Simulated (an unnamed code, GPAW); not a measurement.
# VSeS (model structure) sheet: optical absorption

Wanted: the polarisability per area and the absorbance of a VSeS (model structure) sheet. The structure is a model built here, which may or may not match a known phase. The cell is first relaxed with the unnamed code.

Calculated with GPAW 26.7.0; DFT, revPBE, plane-wave PAW (GPAW data sets), scalar-relativistic, RPA, optical limit.

Report form: the programs' logs are mostly left out.

## 1. Starting point

The cell holds 3 atoms: 1 Se, 1 V and 1 S. Its edges and angles: a = 3.240 Å, b = 3.240 Å, c = 29.723 Å, α = 90.0°, β = 90.0°, γ = 120.0°. The Se of the upper face replaced by S in a single layer of VSe2. Vacuum lies along c. The height across the vacuum is the one that the program set for its solve, not the one typed.

## 2. Relaxation

Spectra hang on bond lengths, so the cell is first brought to its minimum.

This step: DFT, revPBE, plane-wave PAW, default files, scalar-relativistic, relaxation (unnamed code).

Contents of input.yaml:

```yaml
crystal:
  lattice:
    - [3.2397519065, -2.9e-09, 0.0]
    - [-1.6198759508, 2.8057074545, 0.0]
    - [0.0, 0.0, 19.067]
  atoms:
    - { symbol: Se, position: [0.6666666667, 0.3333333333, 0.42233584] }
    - { symbol: V, position: [0.3333333333, 0.6666666667, 0.5], spin: 2.0 }
    - { symbol: S, position: [0.0, 0.0, 0.57766416] }
  periodic: [true, true, false]
magnetization:
  spin_polarized: true
kpoints:
  mp_grid: { grid: [8, 8, 1] }
scf:
  occupations: { method: fermi_dirac, width: 0.05 }
hamiltonian:
  xc: revpbe
output:
  forces: true
  stress: true
  write_density: true
  write_potential: true
  elf: true
  volumetric_format: npy
relax:
  f_tol: 0.02
  max_steps: 50
  cell: {}
```

On the command line:

```sh
$ dft run input.yaml --threads 1 --pin off --max-ram 4096MiB --backend cpu --events-out ev --progress --plain --runs-dir out
```

Elapsed: 96 s, on 1 thread of Arm Neoverse V1, shared host; peak memory 0.54 GiB.

With the open boundary the program solves in a cell lengthened to 29.7 Å along the normal; volumes below are of that cell.

Relaxation path:

| step | energy less that of the first step (eV) | largest force component (eV/Å) | volume (Å³) |
| --- | --- | --- | --- |
| 1 | 0.0000 | 2.4067 | 270.18 |
| 2 | -0.1965 | 0.4728 | 274.32 |
| 3 | -0.2109 | 0.1046 | 280.73 |
| 4 | -0.2117 | 0.0250 | 281.29 |
| 5 | -0.2117 | 0.0052 | 281.78 |
| 6* | -0.2122 | 0.0052 | 281.78 |

Relaxation steps marked * repeat the geometry before them on a plane-wave basis chosen anew for their cell, so energy and pressure can jump there.

Forces are held to the 6 operations that the run works with; a distortion that breaks them can't arise in this run.

| cell as run | before | after | change |
| --- | --- | --- | --- |
| a (Å) | 3.240 | 3.309 | +2.1 % |
| b (Å) | 3.240 | 3.309 | +2.1 % |

The atoms that moved most (Å, along periodic axes as changes of fractional coordinates times the final cell, across vacuum about the mean position):

| atom | dx | dy | dz | length |
| --- | --- | --- | --- | --- |
| V2 | 0.000 | 0.000 | 0.084 | 0.084 |
| Se1 | 0.000 | 0.000 | -0.077 | 0.077 |
| S3 | 0.000 | 0.000 | -0.008 | 0.008 |

Final coordinates:

```xyz
3
Lattice="3.3086 0.0000 0.0000 -1.6543 2.8653 0.0000 0.0000 0.0000 29.7233" Properties=species:S:1:pos:R:3
Se    1.6543    0.9551    7.9759
V     0.0000    1.9102    9.6179
S     0.0000    0.0000   11.0067
```

The relaxation ends with a largest force component of 0.0052 eV/Å.

## 3. Ground state

The self-consistent density comes first; it also tells whether there is a gap, which decides the occupations and the need for a Drude term.

This step: DFT, revPBE, plane-wave PAW (GPAW data sets), scalar-relativistic, ground state (GPAW 26.7.0).

The cell differs from the one that the last finished run ended in (c 29.723 → 19.067 Å).

Contents of gs.py:

```python
from ase import Atoms
from ase.dft.bandgap import bandgap
from gpaw import GPAW, PW, FermiDirac

atoms = Atoms(['Se', 'V', 'S'],
              cell=[[3.308561980416, -0.000000002893, 0.000000000000],
                    [-1.654280987702, 2.865298726483, 0.000000000000],
                    [0.000000000000, 0.000000000000, 19.067000000000]],
              scaled_positions=[[0.666666666667, 0.333333333333, 0.420520631300],
                                [0.333333333333, 0.666666666667, 0.506637298100],
                                [1.000000000000, 0.000000000000, 0.579479368700]],
              pbc=[True, True, False])
atoms.set_initial_magnetic_moments([0.0, 2.0, 0.0])
atoms.calc = GPAW(mode=PW(500), xc='revPBE', kpts={'size': (8, 8, 1), 'gamma': True},
                  occupations=FermiDirac(0.05), maxiter=150, txt='gs.txt')
print('energy (eV)', atoms.get_potential_energy())
print('Fermi level (eV)', atoms.calc.get_fermi_level())
print('valence electrons', atoms.calc.get_number_of_electrons())
print('gap (eV)', bandgap(atoms.calc, output=None)[0])
print('direct gap (eV)', bandgap(atoms.calc, direct=True, output=None)[0])
print('moments', atoms.get_magnetic_moments().round(3).tolist())
atoms.calc.write('gs.gpw')
```

On the command line:

```sh
$ OMP_NUM_THREADS=1 python gs.py
```

Read-outs, printed or worked out from the files:

| Quantity | Value |
| --- | --- |
| energy | -17.50 eV |
| Fermi energy | -1.368 eV |
| electrons | 25 |
| site moments | -0.057, 0.769, -0.027 μB |

There are states at the Fermi level within the smearing, so the occupations stay smeared and the carriers get a Drude term.

## 4. Bands for the response

The response needs many more empty bands than the density does.

This step: DFT, revPBE, plane-wave PAW (GPAW data sets), scalar-relativistic, bands at fixed density (GPAW 26.7.0).

Contents of nscf.py:

```python
from ase.dft.bandgap import bandgap
from gpaw import GPAW, FermiDirac

calc = GPAW('gs.gpw').fixed_density(kpts={'size': (30, 30, 1), 'gamma': True}, nbands=53, convergence={'bands': 47},
                                    occupations=FermiDirac(0.05), txt='nscf.txt')
print('gap (eV)', bandgap(calc, output=None)[0])
print('direct gap (eV)', bandgap(calc, direct=True, output=None)[0])
print('top band over the Fermi level (eV)', min(calc.get_eigenvalues(kpt=k)[46] for k in range(len(calc.get_ibz_k_points()))) - calc.get_fermi_level())
calc.write('full.gpw', mode='all')
```

On the command line:

```sh
$ OMP_NUM_THREADS=1 python nscf.py
```

## 5. Dielectric function, RPA

Transitions between filled and empty bands, summed over the zone, give the optical response, so mesh, band count and broadening shape it.

The induced potential is part of this response.

This step: DFT, revPBE, plane-wave PAW (GPAW data sets), scalar-relativistic, RPA, optical limit (GPAW 26.7.0).

Contents of df.py:

```python
from gpaw.response.df import DielectricFunction

df = DielectricFunction('full.gpw', frequencies={'type': 'nonlinear', 'domega0': 0.03, 'omega2': 8},
                        ecut=50,
                        eta=0.05,
                        nbands=47,
                        truncation='2D',
                        rate=0.03,
                        txt='df.txt')
for direction in ['x', 'z']:
    df.get_polarizability(xc='RPA', direction=direction, filename=f'df_{direction}.csv')
```

On the command line:

```sh
$ OMP_NUM_THREADS=1 python df.py
```

Some rows of df_x.csv (energy; Re and Im without local fields; Re and Im with them):

```text
0.000000, 4326.428263, 0.000000, 4326.119381, 0.000000
0.460735, 2.445099, 10.302156, 2.166431, 10.272053
0.943989, 4.628937, 16.300803, 4.463709, 16.227606
1.451455, -3.731012, 6.734610, -4.028431, 6.855753
1.984998, 0.390935, 4.249703, 0.044044, 4.172085
2.546682, 1.139357, 4.591274, 0.889168, 4.391967
3.138794, 1.152006, 4.448295, 0.882940, 4.329385
3.763875, 1.330575, 6.492493, 1.249841, 5.999463
4.424758, -1.137724, 4.498903, -0.959315, 4.221844
5.124608, -1.964480, 3.397475, -1.904527, 3.535737
5.866977, -1.339369, 1.450976, -1.480985, 1.490630
6.655862, -0.625335, 0.986380, -0.780213, 0.959693
7.495775, 0.451548, 1.232149, 0.246305, 1.195264
8.391833, 0.536579, 1.630209, 0.241492, 1.414992
9.349861, 0.183762, 2.538307, -0.048196, 2.109170
10.376517, -0.339271, 2.735488, -0.440741, 1.994205
11.479449, -1.187932, 1.417177, -1.062676, 1.038299
12.667487, -0.845857, 1.433874, -0.553082, 0.874233
13.950874, -1.067291, 0.922104, -0.671777, 0.733039
15.341572, -1.033672, 0.527834, -0.598664, 0.550076
16.853625, -0.815291, 0.287626, -0.555939, 0.467998
```

The absorbance of the free sheet, E ∥ x has structure finer than the step of the table below, so its rows give means over 0.5 eV, whole bins alone (the curve runs from 0.305 to 17.5 eV). Peaks (eV: height): 1.18: 11.4, 2.74: 7.41, 3.85: 12.8, 9.35: 11.1, 10.45: 12.4, 13.00: 7.52.

Sum at mesh points, not converged in k. Absorbance of the free sheet, E ∥ x against photon energy; means over each step:

| photon energy (eV) | absorbance of the free sheet, E ∥ x (%) |
| --- | --- |
| 1.0 | 9.30 |
| 1.5 | 6.29 |
| 2.0 | 5.28 |
| 2.5 | 6.56 |
| 3.0 | 7.07 |
| 3.5 | 9.15 |
| 4.0 | 11.9 |
| 4.5 | 10.6 |
| 5.0 | 10.4 |
| 5.5 | 7.32 |
| 6.0 | 4.82 |
| 6.5 | 4.49 |
| 7.0 | 3.90 |
| 7.5 | 5.37 |
| 8.0 | 6.13 |
| 8.5 | 7.83 |
| 9.0 | 9.48 |
| 9.5 | 10.7 |
| 10.0 | 10.1 |
| 10.5 | 11.4 |
| 11.0 | 9.62 |
| 11.5 | 7.39 |
| 12.0 | 6.82 |
| 12.5 | 6.17 |
| 13.0 | 7.37 |
| 13.5 | 6.52 |
| 14.0 | 6.19 |
| 14.5 | 5.79 |
| 15.0 | 5.02 |
| 15.5 | 5.09 |
| 16.0 | 4.53 |
| 16.5 | 4.82 |
| 17.0 | 4.73 |

Sum at mesh points, not converged in k. Im polarisability per area against photon energy; read off at these points:

| photon energy (eV) | E ∥ x (Å) | E ∥ z (Å) |
| --- | --- | --- |
| 0.50 | 12.2 | 0.00157 |
| 1.00 | 16.8 | 0.00458 |
| 1.14 | 17.7 | 0.00420 |
| 1.50 | 6.59 | 0.00308 |
| 2.00 | 4.16 | 0.00288 |
| 2.50 | 4.57 | 0.00534 |
| 3.00 | 3.95 | 0.00968 |
| 3.50 | 4.18 | 0.00626 |
| 3.85 | 6.04 | 0.00640 |
| 4.00 | 5.57 | 0.00745 |
| 4.50 | 4.21 | 0.00717 |
| 5.00 | 3.63 | 0.0118 |
| 5.50 | 2.34 | 0.0164 |
| 6.00 | 1.28 | 0.0204 |
| 6.50 | 1.17 | 0.0936 |
| 7.00 | 0.861 | 0.0604 |
| 7.50 | 1.20 | 0.106 |
| 8.00 | 1.23 | 0.102 |
| 8.50 | 1.46 | 0.0921 |
| 9.00 | 1.80 | 0.0739 |
| 9.50 | 2.06 | 0.0553 |
| 10.00 | 1.77 | 0.0716 |
| 10.50 | 2.08 | 0.114 |
| 11.00 | 1.60 | 0.115 |
| 11.50 | 1.02 | 0.133 |
| 12.00 | 0.982 | 0.149 |
| 12.50 | 0.818 | 0.202 |
| 13.00 | 0.984 | 0.193 |
| 13.50 | 0.829 | 0.180 |
| 14.00 | 0.751 | 0.160 |
| 14.50 | 0.685 | 0.150 |
| 15.00 | 0.561 | 0.175 |
| 15.50 | 0.572 | 0.224 |
| 16.00 | 0.459 | 0.250 |
| 16.50 | 0.487 | 0.272 |
| 17.00 | 0.453 | 0.359 |
| 17.07 | 0.454 | 0.371 |

## 6. Outcome

In words: At this level (revPBE, RPA) the VSeS sheet is metallic or nearly so and absorbs 4.9 % of green light at normal incidence. The carriers' damping of 0.03 eV is typed, not computed; it shapes the response at the lowest energies. The magnetic state comes from one start and need not be the lowest. The curves end at 17 eV, about where the summed bands run out. GPAW gives the polarisability directly, with the Coulomb interaction cut off across the sheet. In this version of GPAW the matrix elements of the optical limit are incomplete, which can lower ε − 1 by up to a tenth where first-row anions or d states rule, and shift it by more in d metals. GPAW's carrier term has the form −ωp²/(ω + i·rate)², which damps like twice the rate and fails at low energy, so the curves leave the lowest energies out. The sum runs over mesh points 0.07 Å⁻¹ apart with no interpolation, so peaks are partly noise of the mesh, and the Drude plasma energy, a sum over the Fermi surface, isn't converged.

[Machine, clock and banner lines and Python warnings are left out of the logs.]

[Logs are printed without paths, hosts, clocks, repeated set-up lines and the standing remarks that a program may print on its own settings, such as how far it seeks lower states.]

[Hosts, paths, dates, database ids (printed as entryN), source tags and the programs' standing remarks are cut or masked in the printed files.]
